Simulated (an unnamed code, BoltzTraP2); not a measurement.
**How the level of theory moves the band edges of CdS (Hawleyite)**

Which level of theory is worth its cost for the band edges of CdS (Hawleyite)?

Program: the unnamed code. Level of theory: DFT PBEsol, scalar-relativistic, plane waves, PAW, in the first sound run; inputs show where later runs differ. Results are calculated unless marked as measured.

**1. Starting point**

The structure is cubic, space group F-43m (No. 216). Conventional cell: a = 5.833 Å, b = 5.833 Å, c = 5.833 Å, α = 90.00°, β = 90.00°, γ = 90.00°. Nearest to Cd lie 4 S at 2.53 Å. S has 4 Cd at 2.53 Å nearest. Farther neighbours and most contacts between anions are not listed.

**2. The cell as tabulated**

The cell keeps its given size, so that the results do not carry the functional's error in volume. Symmetry or small forces leave the ions in place.

File input.yaml:

```yaml
crystal:
  lattice:
    - [0.0, 2.9165, 2.9165]
    - [2.9165, 0.0, 2.9165]
    - [2.9165, 2.9165, 0.0]
  atoms:
    - { symbol: Cd, position: [0.0, 0.0, 0.0] }
    - { symbol: S, position: [0.75, 0.75, 0.75] }
kpoints:
  mp_grid: { grid: [8, 8, 8] }
hamiltonian:
  xc: pbesol
scf:
  occupations: { method: gaussian, width: 0.02 }
output:
  forces: true
  stress: true
  eigenvalues: true
  populations: true
```

Launch:

```bash
> dft run input.yaml --threads 4 --pin off --max-ram 9216MiB --backend cpu --events-out ev --progress --plain --runs-dir out
```

Numbers of over 12 decimals in the logs are rounded to 6 here.

Log:

```text
Engine: dft, aarch64-unknown-linux-gnu
Pseudopotentials: kind: paw
Pseudopotential: Cd, paw, valence charge 20, recommended cutoff 420 eV (normal), Cd.paw
Pseudopotential: S, paw, valence charge 6, recommended cutoff 420 eV (normal), S.paw
Functional definition: PBEsol
  exchange = pbesol_x
  correlation = pbesol_c
Crystal: 2 atoms, lattice volume = 49.615 Å³
[...]
k-point 1: bands = [... 9 lower, -0.4331, 5.7457, 6.6800, 6.6800, 8.6736, 12.9523, 13.4241, 13.4241]
  k-point 2: bands = [... 9 lower, -0.4279, 4.2658, 6.4010, 6.4010, 9.4663, 12.9468, 13.7314, 13.7314]
  k-point 28: bands = [... 9 lower, 0.2035, 2.8460, 4.4910, 4.5786, 12.0988, 12.1668, 13.8975, 14.6672]
--- Löwdin populations: 2 sites ---
  site symbol       q [e]
     0     Cd     18.7397
     1      S      7.0563
  spilling = 0.007844 (of n_electrons = 26.000000)
[key lines of the parts left out:]
SCF converged after 6 iterations
Free energy (F): -9070.222837 eV
Fermi energy:    7.305787 eV
P = ⅓ Tr σ = -0.2711 GPa (-2.711 kbar)
```

Elapsed: 0.84 s, on 4 threads of Arm Neoverse V2, shared host; peak memory 0.33 GiB.

Numbers from this step:

- free energy: -9070.2228 eV
- pressure: -0.2711 GPa
- energy per atom: -4535.1114 eV
- volume per atom: 24.81 Å³
- VBM k: 0, 0, 0
- CBM k: 0, 0, 0
- gap on the ground-state mesh: 1.003 eV
- direct gap on the ground-state mesh: 1.003 eV

At this level the gap is 1.00 eV on the k-mesh of the self-consistent run, which can miss the band edges.

**3. Effective masses**

Central differences along 13 directions give the curvature at each extremum. Two step lengths are used, which the caption names.

input.yaml, the sections that differ from step 2:

```yaml
scf:
  occupations: { method: gaussian, width: 0.01 }
  n_extra_bands: 8
output:
  eigenvalues: true
  eigenstates:
    kpoints:
      - [0.0, 0.0, 0.0]
      - [0.0, 0.003713403, 0.003713403]
      - [0.003713403, 0.0, 0.003713403]
      - [0.003713403, 0.003713403, 0.0]
      - [0.002625773, 0.002625773, 0.005251545]
      - [-0.002625773, 0.002625773, 0.0]
      - [0.002625773, 0.005251545, 0.002625773]
      - [-0.002625773, 0.0, 0.002625773]
      [... 98 more points cut here ...]
checkpoint:
  read: start.run
  write: ck
  compress: false
  write_wavefunctions: false
  write_every: 100000
# crystal, kpoints, hamiltonian: as in step 2
```

Log:

```text
Warning: checkpoint.read: basis.xc_grid differs: saved 2, current 1 (points along each axis for each point of the dense box; where the key is left out runs that use forces, runs that use the stress, dielectric runs by a finite field, finite-displacement phonons, runs of phonons.displacement_patterns under a GGA or a meta-GGA, phonons by method: dfpt, dielectric runs by the response, runs on support functions, runs on [...]
[...]
--- Band table (eV; the first three rows and the last of 29) ---
  k-point 0: bands = [... 9 lower, -0.4321, 6.8040, 6.8040, 6.8040, 7.8070, 13.2241, 13.2241, 13.2241, ... 4 higher]
  k-point 1: bands = [... 9 lower, -0.4332, 5.7456, 6.6800, 6.6800, 8.6736, 12.9523, 13.4241, 13.4241, ... 4 higher]
  k-point 2: bands = [... 9 lower, -0.4280, 4.2658, 6.4010, 6.4010, 9.4662, 12.9468, 13.7314, 13.7314, ... 4 higher]
  k-point 28: bands = [... 9 lower, 0.2034, 2.8460, 4.4909, 4.5786, 12.0988, 12.1668, 13.8975, 14.6672, ... 4 higher]
[key lines of the parts left out:]
SCF converged after 2 iterations
Free energy (F): -9070.222852 eV
Fermi energy:    7.305590 eV
```

Elapsed: 2.5 s, on 4 threads; peak memory 0.32 GiB; 9.1 s of CPU time.

Numbers from this step:

| Item | Value |
| --- | --- |
| free energy | -9070.2229 eV |
| gap | 1.003 eV |
| least direct gap at the extrema | 1.003 eV |

Principal masses from central differences at 0.008 and 0.03 1/Å; none where several bands meet, where no mass tensor could be fitted or where the gap at the point is too small for a parabola. Band extrema:

| band | point | k1 | k2 | k3 | valleys in the zone | degeneracy | E - E_VBM (eV) | direct gap there (eV) | m1 (m_e) | m2 (m_e) | m3 (m_e) | DOS mass of one valley (m_e) | conductivity mass (m_e) | non-parabolicity (1/eV) |
| --- | --- | --- | --- | --- | --- | --- | --- | --- | --- | --- | --- | --- | --- | --- |
| conduction | Γ | 0 | 0 | 0 | 1 | 1 | 1.003 | 1.003 | 0.112 | 0.112 | 0.112 | 0.112 | 0.112 | 0.98 |
| valence | Γ | 0 | 0 | 0 | 1 | 3 | 0 | 1.003 | - | - | - | - | - | - |

The refined gap is 1.003 eV, within a few meV of the value on the ground-state mesh. The valence top is threefold here, which spin–orbit coupling would split.

**4. Ground state, LDA**

This step: DFT LDA, scalar-relativistic, plane waves, PAW (unnamed code).

input.yaml, the sections that differ from step 3:

```yaml
hamiltonian:
  xc: lda
scf:
  occupations: { method: gaussian, width: 0.01 }
output:
  forces: true
  stress: true
  eigenvalues: true
  populations: true
# crystal, kpoints: as in step 3
# checkpoint: removed
```

Log:

```text
[...]
Crystal: 2 atoms, lattice volume = 49.615 Å³
Basis set: ecut = 420 eV, 941 PW (Γ)
Bands: 17, of which v1, the nominal top of the filled ones, is band 13 counted from 1 (12 counted from 0)
Symmetry: 24 space group operations
[...]
k-points: 29 of 512 (time reversal used)
[...]
k-point 1: bands = [... 9 lower, -0.6468, 5.5348, 6.5030, 6.5030, 8.3881, 12.6882, 13.1656, 13.1656]
  k-point 2: bands = [... 9 lower, -0.6417, 4.0512, 6.2220, 6.2220, 9.1718, 12.6798, 13.4765, 13.4765]
  k-point 28: bands = [... 9 lower, -0.0062, 2.6190, 4.2965, 4.3872, 11.8617, 11.8856, 13.6206, 14.4172]
--- Löwdin populations: 2 sites ---
  site symbol       q [e]
     0     Cd     18.7546
     1      S      7.0361
  spilling = 0.008051 (of n_electrons = 26.000000)
[key lines of the parts left out:]
SCF converged after 6 iterations
Free energy (F): -8988.629430 eV
Fermi energy:    7.060198 eV
P = ⅓ Tr σ = -2.4578 GPa (-24.578 kbar)
```

It took 0.79 s on 4 threads; peak memory 0.33 GiB.

Numbers from this step:

| Property | Result |
| --- | --- |
| free energy | -8988.6294 eV |
| pressure | -2.458 GPa |
| energy per atom | -4494.3147 eV |
| gap on the ground-state mesh | 0.8639 eV |
| direct gap on the ground-state mesh | 0.8639 eV |

Against step 2 (now LDA and smearing width 0.01 eV), the gap on the ground-state mesh goes from 1.00 to 0.864 eV and the pressure goes from -0.271 GPa to -2.46 GPa.

**5. Effective masses, LDA**

The geometry of step 3 again, with the functional changed.

input.yaml, the sections that differ from step 4:

```yaml
scf:
  occupations: { method: gaussian, width: 0.01 }
  n_extra_bands: 8
output:
  eigenvalues: true
  eigenstates:
    kpoints:
      - [0.0, 0.0, 0.0]
      - [0.0, 0.003713403, 0.003713403]
      - [0.003713403, 0.0, 0.003713403]
      - [0.003713403, 0.003713403, 0.0]
      - [0.002625773, 0.002625773, 0.005251545]
      - [-0.002625773, 0.002625773, 0.0]
      - [0.002625773, 0.005251545, 0.002625773]
      - [-0.002625773, 0.0, 0.002625773]
      [... 98 more points cut here ...]
checkpoint:
  read: start.run
  write: ck
  compress: false
  write_wavefunctions: false
  write_every: 100000
# crystal, kpoints, hamiltonian: as in step 4
```

Total energies of two functionals don't compare.

Log:

```text
[...]
Crystal: 2 atoms, lattice volume = 49.615 Å³
Basis set: ecut = 420 eV, 941 PW (Γ)
Bands: 21, of which v1, the nominal top of the filled ones, is band 13 counted from 1 (12 counted from 0)
Symmetry: 24 space group operations
[...]
k-points: 29 of 512 (time reversal used)
[...]
--- Band table (eV; the first three rows and the last of 29) ---
  k-point 0: bands = [... 9 lower, -0.6457, 6.6282, 6.6282, 6.6282, 7.4921, 12.9655, 12.9655, 12.9655, ... 4 higher]
  k-point 1: bands = [... 9 lower, -0.6469, 5.5348, 6.5030, 6.5030, 8.3881, 12.6882, 13.1656, 13.1656, ... 4 higher]
  k-point 2: bands = [... 9 lower, -0.6418, 4.0511, 6.2220, 6.2220, 9.1718, 12.6798, 13.4765, 13.4765, ... 4 higher]
  k-point 28: bands = [... 9 lower, -0.0063, 2.6190, 4.2965, 4.3872, 11.8616, 11.8856, 13.6206, 14.4172, ... 4 higher]
[key lines of the parts left out:]
SCF converged after 2 iterations
Free energy (F): -8988.629430 eV
Fermi energy:    7.060194 eV
```

Run time: 2.4 s. Hardware: 4 threads; peak memory 0.32 GiB; 9 s of CPU time.

This step gave:

```yaml
gap: 0.8639 eV
least_direct_gap_at_the_extrema: 0.8639 eV
```

Principal masses from central differences at 0.008 and 0.03 1/Å; none where several bands meet, where no mass tensor could be fitted or where the gap at the point is too small for a parabola. Band extrema:

| band | point | k1 | k2 | k3 | valleys in the zone | degeneracy | E - E_VBM (eV) | direct gap there (eV) | m1 (m_e) | m2 (m_e) | m3 (m_e) | DOS mass of one valley (m_e) | conductivity mass (m_e) | non-parabolicity (1/eV) |
| --- | --- | --- | --- | --- | --- | --- | --- | --- | --- | --- | --- | --- | --- | --- |
| conduction | Γ | 0 | 0 | 0 | 1 | 1 | 0.8639 | 0.8639 | 0.0979 | 0.0979 | 0.0979 | 0.0979 | 0.0979 | 1.1 |
| valence | Γ | 0 | 0 | 0 | 1 | 3 | 0 | 0.8639 | - | - | - | - | - | - |

The gap goes from 1.00 eV at the first level to 0.86 eV.

**6. Ground state, PBE**

The same cell under PBE, so that only the level of theory changes.

This step: DFT PBE, scalar-relativistic, plane waves, PAW (unnamed code).

input.yaml, the sections that differ from step 5:

```yaml
hamiltonian:
  xc: pbe
scf:
  occupations: { method: gaussian, width: 0.01 }
output:
  forces: true
  stress: true
  eigenvalues: true
  populations: true
# crystal, kpoints: as in step 5
# checkpoint: removed
```

Log:

```text
[...]
Crystal: 2 atoms, lattice volume = 49.615 Å³
Basis set: ecut = 420 eV, 941 PW (Γ), exchange–correlation on 60×60×60 points (8 copies of the dense FFT grid, shifted against one another)
Bands: 17, of which v1, the nominal top of the filled ones, is band 13 counted from 1 (12 counted from 0)
Symmetry: 24 space group operations
[...]
k-points: 29 of 512 (time reversal used)
[...]
k-point 1: bands = [... 9 lower, -0.3318, 5.8891, 6.7883, 6.7883, 8.8912, 13.1770, 13.6335, 13.6335]
  k-point 2: bands = [... 9 lower, -0.3265, 4.4215, 6.5140, 6.5140, 9.6900, 13.1823, 13.9385, 13.9385]
  k-point 28: bands = [... 9 lower, 0.2991, 3.0144, 4.6477, 4.7261, 12.3343, 12.3387, 14.1342, 14.9414]
--- Löwdin populations: 2 sites ---
  site symbol       q [e]
     0     Cd     18.7275
     1      S      7.0783
  spilling = 0.007471 (of n_electrons = 26.000000)
[key lines of the parts left out:]
SCF converged after 6 iterations
Free energy (F): -9157.807818 eV
Fermi energy:    7.482791 eV
P = ⅓ Tr σ = 2.8482 GPa (28.482 kbar)
```

It took 0.78 s on 4 threads; peak memory 0.33 GiB; 2.6 s of CPU time.

Numbers from this step:

| Property | Result |
| --- | --- |
| free energy | -9157.8078 eV |
| pressure | 2.848 GPa |
| energy per atom | -4578.9039 eV |
| gap on the ground-state mesh | 1.145 eV |
| direct gap on the ground-state mesh | 1.145 eV |

Against step 4 (now PBE), the gap on the ground-state mesh goes from 0.864 to 1.15 eV.

**7. Effective masses, PBE**

The geometry of step 5 again, with the functional changed.

input.yaml, the sections that differ from step 6:

```yaml
scf:
  occupations: { method: gaussian, width: 0.01 }
  n_extra_bands: 8
output:
  eigenvalues: true
  eigenstates:
    kpoints:
      - [0.0, 0.0, 0.0]
      - [0.0, 0.003713403, 0.003713403]
      - [0.003713403, 0.0, 0.003713403]
      - [0.003713403, 0.003713403, 0.0]
      - [0.002625773, 0.002625773, 0.005251545]
      - [-0.002625773, 0.002625773, 0.0]
      - [0.002625773, 0.005251545, 0.002625773]
      - [-0.002625773, 0.0, 0.002625773]
      [... 98 more points cut here ...]
checkpoint:
  read: start.run
  write: ck
  compress: false
  write_wavefunctions: false
  write_every: 100000
# crystal, kpoints, hamiltonian: as in step 6
```

Log:

```text
[...]
Crystal: 2 atoms, lattice volume = 49.615 Å³
Basis set: ecut = 420 eV, 941 PW (Γ)
Bands: 21, of which v1, the nominal top of the filled ones, is band 13 counted from 1 (12 counted from 0)
Symmetry: 24 space group operations
[...]
k-points: 29 of 512 (time reversal used)
[...]
--- Band table (eV; the first three rows and the last of 29) ---
  k-point 0: bands = [... 9 lower, -0.3307, 6.9100, 6.9100, 6.9100, 8.0555, 13.4359, 13.4359, 13.4359, ... 4 higher]
  k-point 1: bands = [... 9 lower, -0.3318, 5.8891, 6.7883, 6.7883, 8.8912, 13.1770, 13.6335, 13.6335, ... 4 higher]
  k-point 2: bands = [... 9 lower, -0.3265, 4.4215, 6.5140, 6.5140, 9.6900, 13.1823, 13.9385, 13.9385, ... 4 higher]
  k-point 28: bands = [... 9 lower, 0.2991, 3.0144, 4.6477, 4.7261, 12.3343, 12.3387, 14.1342, 14.9414, ... 4 higher]
[key lines of the parts left out:]
SCF converged after 2 iterations
Free energy (F): -9157.807825 eV
Fermi energy:    7.482795 eV
```

The job ended after 2.5 s (4 threads; peak memory 0.32 GiB; 9.1 s of CPU time).

This step gave:

```
gap                             : 1.145 eV
least direct gap at the extrema : 1.145 eV
```

Principal masses from central differences at 0.008 and 0.03 1/Å; none where several bands meet, where no mass tensor could be fitted or where the gap at the point is too small for a parabola. Band extrema:

| band | point | k1 | k2 | k3 | valleys in the zone | degeneracy | E - E_VBM (eV) | direct gap there (eV) | m1 (m_e) | m2 (m_e) | m3 (m_e) | DOS mass of one valley (m_e) | conductivity mass (m_e) | non-parabolicity (1/eV) |
| --- | --- | --- | --- | --- | --- | --- | --- | --- | --- | --- | --- | --- | --- | --- |
| conduction | Γ | 0 | 0 | 0 | 1 | 1 | 1.145 | 1.145 | 0.125 | 0.125 | 0.125 | 0.125 | 0.125 | - |
| valence | Γ | 0 | 0 | 0 | 1 | 3 | 0 | 1.145 | - | - | - | - | - | - |

The gap goes from 1.00 eV at the first level to 1.15 eV.

**8. Ground state, r2SCAN**

The same cell under r2SCAN, with the cutoff that its files recommend.

This step: DFT r2SCAN, scalar-relativistic, plane waves, PAW (unnamed code).

input.yaml, the sections that differ from step 7:

```yaml
hamiltonian:
  xc: r2scan
scf:
  occupations: { method: gaussian, width: 0.01 }
output:
  forces: true
  stress: true
  eigenvalues: true
  populations: true
# crystal, kpoints: as in step 7
# checkpoint: removed
```

Log:

```text
[...]
Crystal: 2 atoms, lattice volume = 49.615 Å³
Basis set: ecut = 500 eV, 1243 PW (Γ), exchange–correlation on 128×128×128 points (64 copies of the dense FFT grid, shifted against one another)
Bands: 17, of which v1, the nominal top of the filled ones, is band 13 counted from 1 (12 counted from 0)
Symmetry: 24 space group operations
[...]
k-point 1: bands = [... 9 lower, -0.8488, 5.6661, 6.5196, 6.5196, 9.0342, 13.4110, 13.9103, 13.9103]
  k-point 2: bands = [... 9 lower, -0.8432, 4.1571, 6.2408, 6.2408, 9.8768, 13.3685, 14.2063, 14.2063]
  k-point 28: bands = [... 9 lower, -0.2039, 2.7405, 4.3418, 4.3983, 12.3686, 12.6020, 14.4353, 15.0625]
--- Löwdin populations: 2 sites ---
  site symbol       q [e]
     0     Cd     18.6932
     1      S      7.1216
  spilling = 0.007121 (of n_electrons = 26.000000)
[key lines of the parts left out:]
SCF converged after 6 iterations
Free energy (F): -9175.605128 eV
Fermi energy:    7.440740 eV
P = ⅓ Tr σ = 1.4639 GPa (14.639 kbar)
```

Elapsed: 1.9 s, on 4 threads; peak memory 0.47 GiB; 6.6 s of CPU time.

Numbers from this step:

| Property | Result |
| --- | --- |
| free energy | -9175.6051 eV |
| pressure | 1.464 GPa |
| energy per atom | -4587.8026 eV |
| gap on the ground-state mesh | 1.596 eV |
| direct gap on the ground-state mesh | 1.596 eV |

Against step 6 (now r2SCAN and cutoff 500 eV), the gap on the ground-state mesh goes from 1.15 to 1.60 eV and the pressure goes from 2.85 GPa to 1.46 GPa. The first move goes the expected way: in the generalised Kohn-Sham scheme the meta-GGA's τ-dependent potential widens gaps.

**9. Effective masses, r2SCAN**

The geometry of step 7 again, with the functional and the cutoff changed.

input.yaml, the sections that differ from step 8:

```yaml
scf:
  occupations: { method: gaussian, width: 0.01 }
  n_extra_bands: 8
output:
  eigenvalues: true
  eigenstates:
    kpoints:
      - [0.0, 0.0, 0.0]
      - [0.0, 0.003713403, 0.003713403]
      - [0.003713403, 0.0, 0.003713403]
      - [0.003713403, 0.003713403, 0.0]
      - [0.002625773, 0.002625773, 0.005251545]
      - [-0.002625773, 0.002625773, 0.0]
      - [0.002625773, 0.005251545, 0.002625773]
      - [-0.002625773, 0.0, 0.002625773]
      [... 98 more points cut here ...]
checkpoint:
  read: start.run
  write: ck
  compress: false
  write_wavefunctions: false
  write_every: 100000
# crystal, kpoints, hamiltonian: as in step 8
```

The cutoff isn't typed and follows the default for these files.

Log:

```text
[...]
Crystal: 2 atoms, lattice volume = 49.615 Å³
Basis set: ecut = 500 eV, 1243 PW (Γ), exchange–correlation on 128×128×128 points (64 copies of the dense FFT grid, shifted against one another)
Bands: 21, of which v1, the nominal top of the filled ones, is band 13 counted from 1 (12 counted from 0)
Symmetry: 24 space group operations
[...]
k-points: 29 of 512 (time reversal used)
[...]
--- Band table (eV; the first three rows and the last of 29) ---
  k-point 0: bands = [... 9 lower, -0.8480, 6.6429, 6.6429, 6.6429, 8.2385, 13.7065, 13.7065, 13.7065, ... 4 higher]
  k-point 1: bands = [... 9 lower, -0.8489, 5.6661, 6.5196, 6.5196, 9.0342, 13.4110, 13.9103, 13.9103, ... 4 higher]
  k-point 2: bands = [... 9 lower, -0.8432, 4.1571, 6.2408, 6.2408, 9.8767, 13.3685, 14.2063, 14.2063, ... 4 higher]
  k-point 28: bands = [... 9 lower, -0.2040, 2.7405, 4.3418, 4.3982, 12.3686, 12.6020, 14.4353, 15.0625, ... 4 higher]
[key lines of the parts left out:]
SCF converged after 2 iterations
Free energy (F): -9175.605128 eV
Fermi energy:    7.440720 eV
```

Elapsed: 4.8 s, on 4 threads; peak memory 0.44 GiB.

Numbers from this step:

```yaml
gap: 1.596 eV
least_direct_gap_at_the_extrema: 1.596 eV
```

Principal masses from central differences at 0.008 and 0.03 1/Å; none where several bands meet, where no mass tensor could be fitted or where the gap at the point is too small for a parabola. Band extrema:

| band | point | k1 | k2 | k3 | valleys in the zone | degeneracy | E - E_VBM (eV) | direct gap there (eV) | m1 (m_e) | m2 (m_e) | m3 (m_e) | DOS mass of one valley (m_e) | conductivity mass (m_e) | non-parabolicity (1/eV) |
| --- | --- | --- | --- | --- | --- | --- | --- | --- | --- | --- | --- | --- | --- | --- |
| conduction | Γ | 0 | 0 | 0 | 1 | 1 | 1.596 | 1.596 | 0.154 | 0.154 | 0.154 | 0.154 | 0.154 | - |
| valence | Γ | 0 | 0 | 0 | 1 | 3 | 0 | 1.596 | - | - | - | - | - | - |

The gap goes from 1.00 eV at the first level to 1.60 eV.

(Part 1 of 2 ends here.)

[Launcher and loader lines and one remark on files are left out of these logs.]

[Logs are printed without paths, hosts, clocks, repeated set-up lines and the standing remarks that a program may print on its own settings, such as how far it seeks lower states.]

[Hosts, paths, dates, database ids (printed as entryN), source tags and the programs' standing remarks are cut or masked in the printed files.]
